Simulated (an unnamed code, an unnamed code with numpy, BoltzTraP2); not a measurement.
# ZnS: deformation potentials from strained cells, part 2 of 2

What does a small strain do to the gap and valleys of ZnS?

unnamed code; DFT PBEsol, scalar-relativistic, plane waves, PAW.

So far. Step 7 (Strained cell: along z, -0.5 %): The run ends at a pressure of -1.62 GPa.

The database entry behind the starting cell differs from later determinations by our own check (about 0.1 % short), so it need not match the best structure at ambient conditions.

**9. Strained cell: shear along [111], -0.5 %**

The opposite sign, so that central differences cancel the even orders.

The cell differs from the one that the last finished run ended in (a 3.840 → 3.802 Å, b 3.840 → 3.802 Å, c 3.840 → 3.802 Å, α 59.3 → 60.7°, β 59.3 → 60.7°, γ 59.3 → 60.7°).

Input file input.yaml:

```yaml
crystal:
  lattice:
    - [-0.02702, 2.68849, 2.68849]
    - [2.68849, -0.02702, 2.68849]
    - [2.68849, 2.68849, -0.02702]
  atoms:
    - { symbol: Zn, position: [0.75, 0.75, 0.75] }
    - { symbol: S, position: [0.0, 0.0, 0.0] }
kpoints:
  mp_grid: { grid: [8, 8, 8] }
hamiltonian:
  xc: pbesol
scf:
  occupations: { method: gaussian, width: 0.01 }
  n_extra_bands: 8
output:
  forces: true
  stress: true
  eigenvalues: true
  eigenstates: { kpoints: [[0.0, 0.0, 0.0], [0.0, 0.0, 0.0]] }
  write_potential: true
  volumetric_format: npy
relax:
  adjacent_minimum: "off"
  f_tol: 0.002
  max_steps: 30
```

On the command line:

```console
dft run input.yaml --threads 4 --pin off --max-ram 9216MiB --backend cpu --events-out ev --progress --plain --runs-dir out
```

Numbers of over 12 decimals in the logs are rounded to 6 here.

What it wrote:

```text
[...]
Crystal: 2 atoms, lattice volume = 39.451 Å³
Basis set: ecut = 420 eV, 749 PW (Γ), exchange–correlation on 54×54×54 points (8 copies of the dense FFT grid, shifted against one another)
Bands: 17, of which v1, the nominal top of the filled ones, is band 9 counted from 1 (8 counted from 0)
Symmetry: 6 space group operations
[...]
k-point 64: bands = [... 5 lower, 0.0315, 0.3556, 4.7604, 4.7604, 8.7615, 12.3974, 12.3974, 14.3993, ... 4 higher]
--- Relaxed structure (4 steps of the walk, 4 accepted, 0 SCFs on fresh bases) ---
  F+E_penalty+E_count = -4167.43193841 eV   max|allowed force component| = 1.223e-3 eV/Å
  atoms:
    - { symbol: Zn, position: [0.749153, 0.749153, 0.749153] }
    - { symbol: S, position: [0.000846501, 0.000846501, 0.000846501] }
[key lines of the parts left out:]
SCF converged after 2 iterations
Free energy (F): -4167.431938 eV
Fermi energy:    6.696682 eV
P = ⅓ Tr σ = -1.9677 GPa (-19.677 kbar)
```

It took 3.3 s on 4 threads of Intel Xeon Platinum 8375C at 2.90GHz (Ice Lake), shared host; peak memory 0.45 GiB; 12 s of CPU time.

From the run's Fermi level; bands 1 to 9 are filled. Levels at the listed points:

| k1 | k2 | k3 | band 7 (eV) | band 8 (eV) | band 9 (eV) | band 10 (eV) | band 11 (eV) | band 12 (eV) |
| --- | --- | --- | --- | --- | --- | --- | --- | --- |
| 0 | 0 | 0 | -1.034 | -1.034 | -0.9594 | 0.9594 | 5.2 | 5.2 |
| 0 | 0 | 0 | -1.034 | -1.034 | -0.9594 | 0.9594 | 5.2 | 5.2 |

The relaxation ends 0.4 meV an atom lower, with a largest force component of 0.0012 eV/Å.

**10. Deformation potentials**

Levels of different cells share no zero. Differences between bands need none; single edges are taken against the potential at the nuclei.

This step: DFT PBEsol, scalar-relativistic, plane waves, PAW (unnamed code with numpy post-processing).

Numbers from this step:

| Quantity | Value |
| --- | --- |
| bulk modulus | 70.1 GPa |
| conduction volume potential | -7.292 eV, from the electrostatic potential at the nuclei |
| valence volume potential | -3.048 eV, from the electrostatic potential at the nuclei |
| C11 | 98.9 GPa |
| C12 | 55.7 GPa |
| C44 | 47.8 GPa |
| shear deformation potential b | -1.187 eV (Bir-Pikus, valence band at Γ) |
| shear deformation potential d | -2.999 eV (Bir-Pikus, valence band at Γ) |
| effective acoustic potentials | 7.29, 5.32 eV, electrons and holes, as the scattering model takes them: the volume part, with a shear part where a uniaxial potential or b and d were obtained; below cubic symmetry the r.m.s. over the strain directions that were run, each counted once |
| volume deformation potential of the gap | -4.244 eV, dE_gap/dlnV |
| pressure coefficient of the gap | 60.5 meV/GPa |

Central differences at +-0.005; hydro per unit volume strain; trig: xy = yz = xz; mean over a degenerate set; potential at the nuclei: smooth potential under a Gaussian of 0.2 Å, mean over atoms; neither reference gives absolute potentials. Deformation, by row:

| strain | band | point | kx (Å⁻¹) | ky (Å⁻¹) | kz (Å⁻¹) | dE/d(strain), from the electrostatic potential at the nuclei (eV) | the same from the deepest semicore band (eV) | lowest branch less the mean (eV) | highest branch less the mean (eV) |
| --- | --- | --- | --- | --- | --- | --- | --- | --- | --- |
| hydro | conduction | Γ | 0 | 0 | 0 | -7.292 | - | - | - |
| hydro | valence | Γ | 0 | 0 | 0 | -3.048 | - | 0 | 0 |
| zz | conduction | Γ | 0 | 0 | 0 | -7.298 | - | - | - |
| zz | valence | Γ | 0 | 0 | 0 | -3.054 | - | -2.375 | 1.187 |
| trig | conduction | Γ | 0 | 0 | 0 | -0.033 | - | - | - |
| trig | valence | Γ | 0 | 0 | 0 | 0.002 | - | -10.39 | 5.194 |

One per cent more volume, by uniform scaling, moves the gap of 1.97 eV by -42 meV.

**11. Results**

```
bulk modulus                            : 70.1 GPa
conduction volume potential             : -7.292 eV, from the electrostatic potential at the nuclei
valence volume potential                : -3.048 eV, from the electrostatic potential at the nuclei
C11                                     : 98.9 GPa
C12                                     : 55.7 GPa
C44                                     : 47.8 GPa
shear deformation potential b           : -1.187 eV (Bir-Pikus, valence band at Γ)
shear deformation potential d           : -2.999 eV (Bir-Pikus, valence band at Γ)
effective acoustic potentials           : 7.29, 5.32 eV, electrons and holes, as the scattering model takes them: the volume part, with a shear part where a uniaxial potential or b and d were obtained; below cubic symmetry the r.m.s. over the strain directions that were run, each counted once
volume deformation potential of the gap : -4.244 eV, dE_gap/dlnV
pressure coefficient of the gap         : 60.5 meV/GPa
```

**Reading.** The gap changes by -4.24 eV per unit of uniform volume strain, and by 60 meV per GPa of hydrostatic pressure. Uniform shrinking of the cell opens the gap. Differences between bands need no reference. Shifts of a single edge depend on the reference, and the one used here is not absolute. The cell is held at the given size, where this functional leaves a pressure of -2.0 GPa; gaps, masses and elastic constants belong to that cell. Without spin–orbit coupling the valence top is threefold; the coupling would split off one band and change the heavy-hole masses.

Computed beside measured:

```
                  quantity  measured           PBEsol
band gap (direct gap) (eV)      3.85  1.97 (-1.88 eV)
```

Measured values from arxiv:0911.5022 (2009).

How well it matches: The band gap is off by -1.88 eV: a clear miss. Local and semilocal functionals usually give gaps below the measured ones. Zero-point and thermal motion shift the measured gap. No cell relaxation is part of this session.

[Launcher and loader lines and one remark on files are left out of these logs.]

[Logs are printed without paths, hosts, clocks, repeated set-up lines and the standing remarks that a program may print on its own settings, such as how far it seeks lower states.]

[Hosts, paths, dates, database ids (printed as entryN), source tags and the programs' standing remarks are cut or masked in the printed files.]
